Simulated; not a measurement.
# Charge state 0 of H_i (6-fold void) in Rb2SiF6 (Fm-3m), part 2 of 2

Aim: the structure, spin and electronic states of H_i (6-fold void) in Rb2SiF6 (Fm-3m) with charge 0. The model is a cell of 72 host atoms with 1 H put in.

Plane-wave PAW DFT, PBEsol; relaxation and single points of a defect supercell.

So far: Starting point; Relaxing the atoms, PBEsol.

## Step 3: Levels and charges at this geometry

Level of this step: plane-wave PAW DFT, PBEsol; single point of a neutral defect supercell on the structure relaxed with PBEsol.

This run also reports how far each state near the gap is spread, and the spin density at the nuclei.

Contents of q0_M1.point/input.yaml:

```yaml
crystal:
  checkpoint: "../q0_M1.relax.run"
  host: checkpoint
basis:
  ecutwfc: 420
  xc_grid: 2
hamiltonian:
  xc: pbesol
kpoints:
  mp_grid: { grid: [1, 1, 1] }
magnetization:
  spin_polarized: true
  initial_magnetization: 1
  spin_locking: { lock_magnetization: hard }
scf:
  occupations: { method: fermi_dirac, width: 0.01 }
  max_iter: 80
output:
  forces: true
  eigenvalues: true
  charged_corrections:
    epsilon: 1.95
    static_epsilon: 5.53
    defect_position: [0.25, 0.25, 0.25]
  eigenstates: { localisation: true }
  populations: true
  efg: {}
  band_densities: [{ bands: [v1, v1] }, { bands: [c1, c1] }]
  write_density: true
  write_potential: true
  volumetric_format: npy
checkpoint:
  read: "../q0_M1.relax.run"
  write: "../q0_M1.point.run"
  compress: false
  write_wavefunctions: false
  write_every: 100000
```

On the command line:

```console
$ dft run input.yaml --threads 4 --pin off --max-ram 6594MiB --backend cpu --events-out ev --progress --plain --runs-dir out
```

Numbers of over 12 decimals in the logs are rounded to 6 here.

Log:

```text
[...]
crystal.checkpoint: the structure is that of <dir>, a `relax` run, at its step 6: its result, under pbesol at a charge of 0 e; 73 atoms read, 0 with a starting moment; crystal.structure_sha256 for this input is
Rb: output.efg is read without spin–orbit coupling, which moves field gradients at and beside such atoms by some per cent and up to a factor of two; PAW files take it under magnetization.noncollinear and magnetization.spin_orbit
[...]
Crystal: 73 atoms, lattice volume = 1191.930 Å³
Basis set: ecut = 420 eV, 23289 PW (Γ), exchange–correlation on 160×160×160 points (8 copies of the dense FFT grid, shifted against one another)
Bands: 330, of which v1, the nominal top of the filled ones, is band 257 counted from 1 (256 counted from 0)
Symmetry: 1 space group operations
[...]
k-points: 1
[...]
Starting moments: Σ|m| = 1 μB on 73 of 73 sites; this step starts from the density that it was given
[...]
SCF iter   2: F=-94974.004008 eV  HF=-94974.004008 eV  |F-HF|=9.44e-9  |Δ(HF+E_count)|=   6.39e-9  Δρ=4.03e-7 (↑4.03e-7 ↓3.39e-7)  dr2=7.91e-9  dr2_m=4.62e-10  M=1.000 μB ∫|m|=1.013 μB  ethr=2.34e-12  ⟨swp⟩=6.5  Hψ=3032  notcnv=0
SCF 1 converged in 2 iterations: F = -94974.004008 eV  dr2 = 7.91e-9
[...]
SCF converged after 2 iterations
Magnetization: 1.0000 μB (257.0000 up, 256.0000 down)
Absolute magnetization: 1.0136 μB (∫|ρ↑−ρ↓|, with the PAW one-centre terms)
[...]
Per-site moments (μB) at R_I (Å): [(0.000438753, 1.237849), (0.000469989, 1.237210), (2.083379757263526e-6, 0.703543), [... 70 left out ...]
Free energy (F): -94974.004008 eV
[...]
Internal energy: -94974.004008 eV  (E = F + TS)
E sigma→0 (E₀):  -94974.004008 eV
Fermi energy:    5.049366 (↑ 5.490108, ↓ 4.033999) eV
[...]
--- Forces (eV/Å), atoms counted from 1 ---
  atom   1  Rb     0.00045911     0.00147527     0.00098880
  atom   2  Rb    -0.00257076    -0.00064660    -0.00094606
  [... 1 atom left out ...]
  atom   4  F      0.00042400     0.00281148    -0.00115439
  atom   5  F      0.00019333     0.00041236    -0.00526802
  atom   6  F     -0.00051357    -0.00067468     0.00290648
  atom   7  F     -0.00015431    -0.00384440     0.00050618
  atom   8  F      0.00381667     0.00046352     0.00097457
  atom   9  F     -0.00145195    -0.00045867    -0.00069144
  atom  10  Rb    -0.00206672    -0.00090792     0.00038323
  [... 8 atoms left out ...]
  atom  19  Rb    -0.00204180     0.00187218    -0.00056292
  [... 18 atoms left out ...]
  atom  38  Rb    -0.00153664     0.00285386     0.00170910
  [... 34 atoms left out ...]
  atom  73  H      0.00567052     0.00033658     0.00100466
  max |Σ_I F_I| component: 1.31e-5 eV/Å
--- PAW observables at the nuclei: V_zz in 10²¹ V/m², potentials from the cell's mean, atoms counted from 1 ---
  [... 6 lines on atoms farther from the defect left out ...]
  atom   4  F  V_zz =   +10.700029   η = 0.0009   by run symmetry: allowed
            electrostatic potential = -735.087294 V   contact ρ = 3109.301048 e/Å³   contact ρ_s (e/Å³): all electrons +0.236991, valence +0.261423
  atom   5  F  V_zz =   +10.700309   η = 0.0012   by run symmetry: allowed
[...]
atom   6  F  V_zz =   +10.699487   η = 0.0014   by run symmetry: allowed
[...]
atom   7  F  V_zz =   +10.700824   η = 0.0004   by run symmetry: allowed
[...]
atom   8  F  V_zz =   +10.697652   η = 0.0006   by run symmetry: allowed
[...]
atom   9  F  V_zz =   +10.697767   η = 0.0004   by run symmetry: allowed
[...]
atom  10  Rb V_zz =    -0.064712   η = 0.7947   by run symmetry: allowed
[...]
atom  19  Rb V_zz =    -0.072777   η = 0.4206   by run symmetry: allowed
[...]
atom  38  Rb V_zz =    -0.056739   η = 0.7363   by run symmetry: allowed
[...]
atom  73  H  V_zz =    +0.001422   η = 0.6283   by run symmetry: allowed
[...]
--- Band table (eV) ---
[...]
--- Löwdin populations: 73 sites ---
  site symbol       q [e]    m [muB]
     0     Rb      8.1278     0.0038
     1     Rb      8.1280     0.0039
  [... 1 atom left out ...]
     3      F      7.5278     0.0054
     4      F      7.5279     0.0054
     5      F      7.5279     0.0054
     6      F      7.5278     0.0055
     7      F      7.5282     0.0050
     8      F      7.5282     0.0054
     9     Rb      8.1280     0.0039
  [... 8 atoms left out ...]
    18     Rb      8.1280     0.0039
  [... 18 atoms left out ...]
    37     Rb      8.1280     0.0039
  [... 34 atoms left out ...]
    72      H      0.9750     0.9218
  spilling = 0.006093 (of n_electrons = 513.000000)
--- Band densities, each state counted as filled ---
  window                                       electrons  max residual (eV)  cut levels
  bands: [v1, v1]                    1.000000 + 1.000000             3.8e-4           0
  bands: [c1, c1]                    1.000000 + 1.000000             2.2e-4           0
```

Wall time 20 s (4 threads of Arm Neoverse V2, shared host); peak memory 2.2 GiB.

States next to the filling edge at the first k-point, on the run's own zero (eigenstates.tsv). The participation number counts the atoms that a state is spread over, of 73; bands count from 0.

```csv
spin,band,energy (eV),occupation,participation,largest share on,share
down,250,0.771,1.00,28.3,F42,0.04
down,251,0.771,1.00,28.9,F71,0.05
down,252,0.771,1.00,30.2,F71,0.04
down,253,0.784,1.00,30.2,F25,0.04
down,254,0.784,1.00,28.3,F61,0.05
down,255,0.784,1.00,29.0,F17,0.04
down,256,7.271,0.00,3.5,H73,0.53
down,257,8.397,0.00,28.9,H73,0.15
down,258,10.086,0.00,25.1,F23,0.06
down,259,10.086,0.00,25.0,F35,0.06
down,260,10.086,0.00,25.1,F63,0.05
up,251,0.770,1.00,26.3,F71,0.05
up,252,0.770,1.00,27.5,F71,0.05
up,253,0.783,1.00,27.5,F25,0.04
up,254,0.783,1.00,25.8,F24,0.05
up,255,0.783,1.00,26.5,F17,0.05
up,256,2.828,1.00,1.5,H73,0.82
up,257,8.152,0.00,68.5,F68,0.02
up,258,10.086,0.00,25.1,F23,0.06
up,259,10.086,0.00,25.0,F35,0.06
up,260,10.086,0.00,25.1,F63,0.05
up,261,10.180,0.00,32.1,F8,0.06
```

Under PBEsol at the zone centre alone, the highest filled state is spin up, spread over 1 of 73 atoms, and the lowest empty one, 4.44 eV above it, is spin down, spread over 3 of 73 atoms.

Valence electrons by atom (Löwdin), nearest atoms first, with the excess over far atoms of the same element, which can also hold differences between inequivalent host sites (the log counts sites from 0):

```csv
atom,distance from the centre (Å),electrons,excess
H73,0.01,0.975,-
F4,2.51,7.528,0.000
F7,2.51,7.528,0.000
F6,2.52,7.528,0.000
F5,2.52,7.528,0.000
F9,2.52,7.528,0.000
F8,2.53,7.528,0.000
Rb38,3.64,8.128,0.004
```

The largest moments in the atoms' spheres: H73 0.78, F7 0.01, F4 0.01, F9 0.01, F5 0.01, F6 0.01 μB.

Isotropic hyperfine couplings from the contact spin densities (Fermi contact term with core polarisation, no dipolar part), the largest:

| atom | isotope | distance from the centre (Å) | contact spin density (e/Å³) | A (MHz) |
| --- | --- | --- | --- | --- |
| H73 | 1H | 0.01 | 2.12 | 1406.3 |
| F7 | 19F | 2.51 | 0.238 | 148.2 |
| F4 | 19F | 2.51 | 0.237 | 147.8 |
| F9 | 19F | 2.52 | 0.236 | 147.4 |
| F5 | 19F | 2.52 | 0.236 | 146.9 |
| F6 | 19F | 2.52 | 0.232 | 144.9 |
| F8 | 19F | 2.53 | 0.218 | 135.9 |
| Si21 | 29Si | 4.22 | 0.0347 | -4.6 |
| Si48 | 29Si | 4.22 | 0.0346 | -4.6 |
| Si39 | 29Si | 4.23 | 0.0345 | -4.5 |

Spin density in the ac plane at fractional y = 0.250, through the centre, with atoms of H within 0.45 Å of it.

Values in units of 1e-1 e/Å³, 13 rows by 16 columns, each cell a mean:
```
0.0 0.0 0.0 0.0 0.0 0.0 0.0 0.0 0.0 0.0 0.0 0.0 0.0 0.0 0.0 0.0
0.0 0.0 0.0 0.0 0.0 0.0 0.0 0.0 0.0 0.0 0.0 0.0 0.0 0.0 0.0 0.0
0.0 0.0 0.0 0.0 0.0 0.0 0.0 0.0 0.0 0.0 0.0 0.0 0.0 0.0 0.0 0.0
0.0 0.0 0.0 0.0 0.0 0.0 0.0 0.0 0.0 0.0 0.0 0.0 0.0 0.0 0.0 0.0
0.0 0.0 0.0 0.0 0.0 0.0 0.0 0.0 0.0 0.0 0.0 0.0 0.0 0.0 0.0 0.0
0.0 0.0 0.0 0.0 0.0 0.0 0.0 0.0 0.0 0.0 0.0 0.0 0.0 0.0 0.0 0.0
0.0 0.0 0.0 0.0 0.0 0.0 0.0 0.0 0.0 0.0 0.0 0.0 0.0 0.0 0.0 0.0
0.0 0.0 0.0 0.0 0.0 0.0 0.0 0.0 0.0 0.0 0.0 0.0 0.0 0.0 0.0 0.0
0.0 0.0 0.3 0.8 0.4 0.0 0.0 0.0 0.0 0.0 0.0 0.0 0.0 0.0 0.0 0.0
0.0 0.0 0.4 3.9 5.3 0.5 0.0 0.0 0.0 0.0 0.0 0.0 0.0 0.0 0.0 0.0
0.0 0.0 0.0 0.6 1.9 0.7 0.1 0.0 0.0 0.0 0.0 0.0 0.0 0.0 0.0 0.0
0.0 0.0 0.0 0.0 0.1 0.1 0.0 0.0 0.0 0.0 0.0 0.0 0.0 0.0 0.0 0.0
0.0 0.0 0.0 0.0 0.0 0.0 0.0 0.0 0.0 0.0 0.0 0.0 0.0 0.0 0.0 0.0
```
Columns run along a (11.9 Å), rows up along c (11.9 Å). Atoms in or near the plane, at fractional coordinates: H at (0.25, 0.25).

Electrostatic potential energy in the ac plane at fractional y = 0.250, through the centre, with atoms of H within 0.45 Å of it. With pseudopotentials it is smooth inside the atoms' cores, unlike the true potential.

Ten even steps from '0' (3.0 eV) to '9' (9.7 eV), each cell a mean:
```
6776666776542124567766667766422245
6788888887652001367788888876520013
5789999998865200257899999988752002
5789999999987543357899999999875433
6789999999998876567899999999988765
6788999999999987767889999999999877
6678999999999987766789999999999877
5456789999999987655567899999999876
4213578999999987642135789999999876
4100246889999988641002568899999876
5310135677777877753101356777777777
6543345666665566766433456776655666
6776666776642224567766667766422245
6778888887652001367888888876520013
5789999998865200257899999988752002
5789988889987543357899999999875433
6788985225898876567899999999988765
6788984000489887667889999999998876
6678898400168987766789999999999877
5556789864578987655567899999999876
4213578898889987642135789999999876
4100256888889887641002568899999886
5310135677777777753101356777778777
6643345667665566665433456776655667
```
Columns run along a (11.9 Å; values clipped at the 3rd and 97th percentile), rows up along c (11.9 Å). Atoms in or near the plane, at fractional coordinates: H at (0.25, 0.25).

Valence density in the ac plane at fractional y = 0.250, through the centre, with atoms of H within 0.45 Å of it. It is the smooth field of the valence electrons, not physical close to the nuclei.

Ten steps, logarithmic in the rise over the least value, from '0' (0.01 × 1e-1 e/Å³) to '9' (9.83 × 1e-1 e/Å³), each cell a mean:
```
2123333211245554311233332112455543
3212222211245666432122222122456664
4321111111234566543211111112345665
4322100001123445443221000012234454
2222100000112223322221000001122223
1111100000001111111111000000011111
2222110000001122222221100000011222
3333321100001122333333211000011223
4555432111111123345554321111111233
4666543211222112345665432112221123
3456653211233221234566532122332212
1245543211234432113455432112344321
2123333211245554321233332112455543
3212222212245666432122222112456664
4322222222234566543211111112345665
4332233432223445443221000011234454
2222245775322222322221000001122223
1112235898642211111111000000011111
2222224689753222222221100000011222
3333322356543223333332211000011223
4555432223332223345554321111111233
4566543212222222345665432112221123
3456653212233221234566532122332212
1245543211234432112455432112344321
```
Columns run along a (11.9 Å), rows up along c (11.9 Å). Atoms in or near the plane, at fractional coordinates: H at (0.25, 0.25).

From the caveats of place-levels on the PBEsol run of this state at the zone centre alone, each cut to its opening words:

- charge 0 (1 μB): its only k-point is the zone centre, where a defect's energies can be off by tenths of an eV or more
- charge 0 (1 μB): its alignment with the host at atomic sites is doubtful: the cell is too small to show whether the defect's potential has decayed: take a larger one
- charge 0 (1 μB): flagged: stability check not made

## Step 4: Results

```yaml
charge: 0
total_moment: 1.00 μB, locked in the input
energy_gained_in_the_first_finished_relaxation_of_this_state_as_set_up: 0.86 eV, from the start as set up
largest_displacement_from_the_places_given_at_the_start: 0.03 Å
neighbours_of_h73: F 2.51, F 2.51, F 2.51, F 2.52, F 2.52, F 2.54 Å
highest_filled_state_at_the_first_k_point: spin up, spread over 1 of 73 atoms
lowest_empty_state_at_the_first_k_point: 4.44 eV above it, spin down, spread over 3 of 73 atoms
largest_moment_in_an_atom_s_sphere: 0.78 μB on H73
largest_contact_hyperfine_coupling: 1406 MHz (1H, H73)
```

At charge 0 the cell relaxes by 0.86 eV from its start (a figure that depends in part on that start) in its first finished relaxation; after the last one (PBEsol) atoms stand up to 0.03 Å from the places given at the start; at the first k-point the highest filled state is spread over 1 of 73 atoms and the lowest empty one lies 4.44 eV above it. place-levels (PBEsol) holds charge 0 at 1 μB, and puts (+1/0) at 5.04 eV and (0/−1) at 5.67 eV above the valence top, with a gap of 7.26 eV. The energy fell by 0.861 eV from the randomly displaced start; against the sites as typed, F9 ends farthest off, by 0.03 Å, once the mean shift is taken out. Limits: sampling at the zone centre alone can move energies of charged and open-shell states by tenths of an eV or more in cells of this size; PBEsol makes the gap too small and tends to spread out bound carriers.

[Logs are printed without paths, hosts, clocks, repeated set-up lines and the standing remarks that a program may print on its own settings, such as how far it seeks lower states.]

[Hosts, paths, dates, database ids (printed as entryN), source tags and the programs' standing remarks are cut or masked in the printed files.]

[A defect's name tells the site on which it was built; relaxed atoms can leave that site.]

[For some hosts the program warned that the k-mesh of the response run may be too coarse for force constants and the static dielectric constant; such warnings are not shown here.]
